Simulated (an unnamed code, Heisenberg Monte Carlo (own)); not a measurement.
**EuF2: checking a spin model with pencil and paper**

The couplings of EuF2 come from one DFT run. What ordering temperature do they give in mean field, and can the program's values be reproduced by hand?

Program: the unnamed code. Level of theory: PBEsol with U = 6 eV on Eu f; plane-wave spin-polarised DFT, collinear, default PAW files, exchange couplings from one run's states. Results are calculated unless marked as measured.

The experiments to compare with:

“Antiferromagnetic Order in the Rare Earth Halide Perovskites CsEuBr3 and CsEuCl3” (2022, arxiv:2207.14330) quotes from earlier work for EuF2, cubic fluorite (earlier literature): ordering temperature (Neel temperature) 1 K [literature value quoted for comparison].

The database entry behind the starting cell is an old determination (1938), so it need not match the best structure at ambient conditions.

In doubt: couplings from runs with rigid moments are approximate, which bears on exchange couplings and what follows from them.

## (1) Starting point

Symmetry: Fm-3m, No. 225, cubic system. Conventional cell: a = 5.796 Å, b = 5.796 Å, c = 5.796 Å, α = 90.00°, β = 90.00°, γ = 90.00°. Nearest to Eu lie 8 F at 2.51 Å. Nearest to F lie 4 Eu at 2.51 Å. Farther neighbours and most contacts between anions are not listed.

As a file:

```cif
data_structure
_symmetry_space_group_name_H-M 'Fm-3m'
_symmetry_Int_Tables_number 225
_cell_length_a 5.7960
_cell_length_b 5.7960
_cell_length_c 5.7960
_cell_angle_alpha 90.000
_cell_angle_beta 90.000
_cell_angle_gamma 90.000
_cell_volume 194.71
loop_
_atom_site_label
_atom_site_type_symbol
_atom_site_symmetry_multiplicity
_atom_site_Wyckoff_symbol
_atom_site_fract_x
_atom_site_fract_y
_atom_site_fract_z
_atom_site_occupancy
Eu1 Eu 4 a 0.00000 0.00000 0.00000 1
F1 F 8 c 0.75000 0.75000 0.25000 1
```

## (2) What the run gave

Input file input.yaml:

```yaml
crystal:
  lattice:
    - [0.0, 2.898, 2.898]
    - [5.796, 0.0, 5.796]
    - [5.796, 2.898, 2.898]
  atoms:
    - { symbol: Eu, position: [0.0, 0.0, 0.0], spin: 6.8 }
    - { symbol: Eu, position: [0.0, 0.5, 0.0], spin: -6.8 }
    - { symbol: F, position: [0.25, 0.0, 0.25] }
    - { symbol: F, position: [0.25, 0.5, 0.25] }
    - { symbol: F, position: [0.75, 0.0, 0.75] }
    - { symbol: F, position: [0.75, 0.5, 0.75] }
magnetization:
  spin_polarized: true
kpoints:
  mp_grid: { grid: [10, 5, 10] }
  band_path:
    path:
      - [0.0, 0.0, 0.0]
      - [0.0, 0.5, 0.0]
      - [0.5, 1.0, 0.5]
      - [0.0, 0.0, 0.0]
      - [0.0, 0.5, 0.5]
      - [0.0, 1.0, 0.5]
      - [0.5, 1.5, 1.0]
    npoints: 11
hamiltonian:
  xc: pbesol
  hubbard:
    sites: [{ species: Eu, l: f, u_eff: 6.0 }]
    projectors: ortho-atomic
scf:
  occupations: { method: fermi_dirac, width: 0.1 }
  lower_state_search: "off"
output:
  write_bands: true
  eigenstates:
    nscf_kmesh: { grid: [12, 6, 12] }
    top_band: c93
    exchange_couplings: { magnetic: [{ species: Eu }] }
checkpoint:
  read: ground.run
```

Started as:

```console
$ dft run input.yaml --threads 4 --pin off --max-ram 8192MiB --backend cpu --events-out ev --progress --plain --runs-dir out
```

Numbers of over 12 decimals in the logs are rounded to 6 here.

Log:

```text
[...]
k-point 1 ↑: bands = [... 27 lower, 8.9335, 8.9414, 8.9529, 9.0420, 11.7454, 12.7073, 14.4621, 14.6685, ... 11 higher]
  k-point 2 ↑: bands = [... 27 lower, 8.8909, 8.9238, 8.9570, 9.0396, 12.4327, 12.9675, 14.4476, 14.6909, ... 11 higher]
  k-point 62 ↓: bands = [... 27 lower, 8.8952, 8.8952, 8.9134, 9.1315, 12.7159, 13.2452, 15.0247, 15.0268, ... 11 higher]
Occupation matrices written to <dir>
[key lines of the parts left out:]
SCF converged after 2 iterations
Magnetization: 0.0000 μB (31.0000 up, 31.0000 down)
Free energy (F): -20541.740485 eV
Fermi energy:    10.589339 eV
```

Run time: 28 min. Hardware: 4 threads of Arm Neoverse V1, shared host; peak memory 5 GiB.

This run about the antiferromagnetic state, at constrained moments, gave the couplings below. The convention is E = −Σ J_ij e_i·e_j over ordered pairs of unit vectors, so every pair counts twice and J > 0 favours parallel moments. The Eu atoms that carry the moments see the same couplings, so one of them stands for all; s is +1 for neighbours whose moment is parallel in this state and −1 for opposed ones.

| distance (Å) | neighbours z | s | J (meV) |
| --- | --- | --- | --- |
| 4.10 | 4 | +1 | 0.00325 |
| 4.10 | 8 | -1 | -0.0446 |
| 5.80 | 6 | +1 | -0.00463 |

Shells beyond 5.80 Å are left out: from this cut on the running sum stays, over the next shells, within 2.5 % of the sum out to 10.8 Å, so closeness to the program's value is partly built in; the exercise shows the formula.

## (3) The molecular field

In mean field each spin sees h = 2 J₀ m along its own direction, with J₀ = Σ z s J (the 2 comes from counting each pair twice). For classical unit spins m = coth x − 1/x with x = h/k_BT, which is x/3 for small x, so order sets in at k_BT = 2 J₀/3.

| distance (Å) | z × s × J | term (meV) | running J₀ (meV) | 2 J₀/3k_B (K) |
| --- | --- | --- | --- | --- |
| 4.10 | 4 × (+1) × (0.00325) | 0.013 | 0.013 | 0.101 |
| 4.10 | 8 × (-1) × (-0.0446) | 0.357 | 0.370 | 2.86 |
| 5.80 | 6 × (+1) × (-0.00463) | -0.0278 | 0.342 | 2.65 |

With k_B = 0.08617 meV/K: T = 2 × 0.3420 / (3 × 0.08617) = 2.65 K. The program, summing all shells, gives 2.64 K.

## (4) A check against total energies

The energy of a collinear order is −Σ z s J a spin, with the signs s of that order. Summed by program over every pair out to 10.8 Å, against the free energies of self-consistent runs at a smearing of 0.1 eV (meV a magnetic atom, above «antiferro q=(0,1/2,1/2) +−»; q in fractions of the reciprocal vectors of the smallest cell):

| typed order | from the couplings | self-consistent | largest moment (μB) |
| --- | --- | --- | --- |
| antiferro q=(0,0,1/2) +− | 0.312 | 0.0246 | 6.77 |
| ferro + | 0.708 | 0.452 | 6.77 |

## (5) Outcome

| Quantity | Value |
| --- | --- |
| J₀ from the table | 0.342 meV |
| mean-field temperature by hand | 2.65 K |
| mean-field temperature of the program | 2.64 K |

**Reading.** The table gives J₀ = 0.342 meV and a mean-field temperature of 2.65 K, 0.37 % from the program's value. Summed by distance, the neighbours at 4.10 Å support the order most, with 0.370 meV. The negative terms, 1 of 3, work against the order and lower J₀ by 0.0278 meV together. The couplings miss the energies of the other orders by up to 1167 %; leaving out the last 1 Å of pairs moves the sums by under 0.01 meV. Fluctuations lower the estimate: 1.83 K by Tyablikov, 1.88 K by Monte Carlo (own code), smoothed heat-capacity peak and 2.08 K by its susceptibility peak, against 2.64 K in mean field. Possible causes of the miss against experiment: the U used is a customary value (see the range over U); the sums over empty bands are not converged.

**Limits.** The temperatures are classical; the common factor (S+1)/S = 1.3 would raise each of them and widen every miss. On simple test lattices, Monte Carlo cells of this size put the heat-capacity peak about 5 % under the transition. In sibling runs with other settings (the kind of rotation and the Hubbard U; 1 of 2 at rigid moments) this order is in none of them the lowest by its couplings. This exercise is set only for crystals whose listed pairs give the program's mean-field value within 4 %, so that agreement is no test of the method. Temperatures are for classical spins of fixed length. Couplings of f moments are uncertain: rigid ones can be several times the constrained ones, and both can miss. Leaving out the upper third of the empty bands moves the rigid couplings of this run by 24 % of the largest, so the sums are far from converged. The cell is a database entry; whether it is the phase that this substance takes at low temperature was not checked, so the results belong to this structure alone. Left out of this account: 1 finished coupling run of this series (step bands), which gave couplings out of scale with the energies of the orders (rigid moments, up to 64.2 K in mean field); the ranges given do not cover them. The program's own search for lower states was off in the run that this rests on. The 4f shell is half filled, so it carries no orbital moment to first order.

Calculation against experiment:

| quantity | measured | mean field, by hand | Tyablikov | Monte Carlo (own code), smoothed heat-capacity peak | its susceptibility peak |
| --- | --- | --- | --- | --- | --- |
| ordering temperature (K) | 1 | 2.6 (+164.6 %) | 1.8 (+83.4 %) | 1.9 (+88.4 %) | 2.1 (+108.0 %) |

Measured values from arxiv:2207.14330 (2022).

**Verdict.** For the ordering temperature, of the levels listed nearest comes Tyablikov (+83.4 %) and farthest mean field, by hand (+164.6 %). No cell relaxation is part of this session. Limits of convergence are named above.

[Logs and program files are shortened in this print: banners, set-up blocks, solver, clock and traceback lines can be left out without a mark of their own.]

[Logs are printed without paths, hosts, clocks, repeated set-up lines and the standing remarks that a program may print on its own settings, such as how far it seeks lower states.]

[Hosts, paths, dates, database ids (printed as entryN), source tags and the programs' standing remarks are cut or masked in the printed files.]

[Where a cell is said to come from a database of computed structures, the database is the Materials Project.]
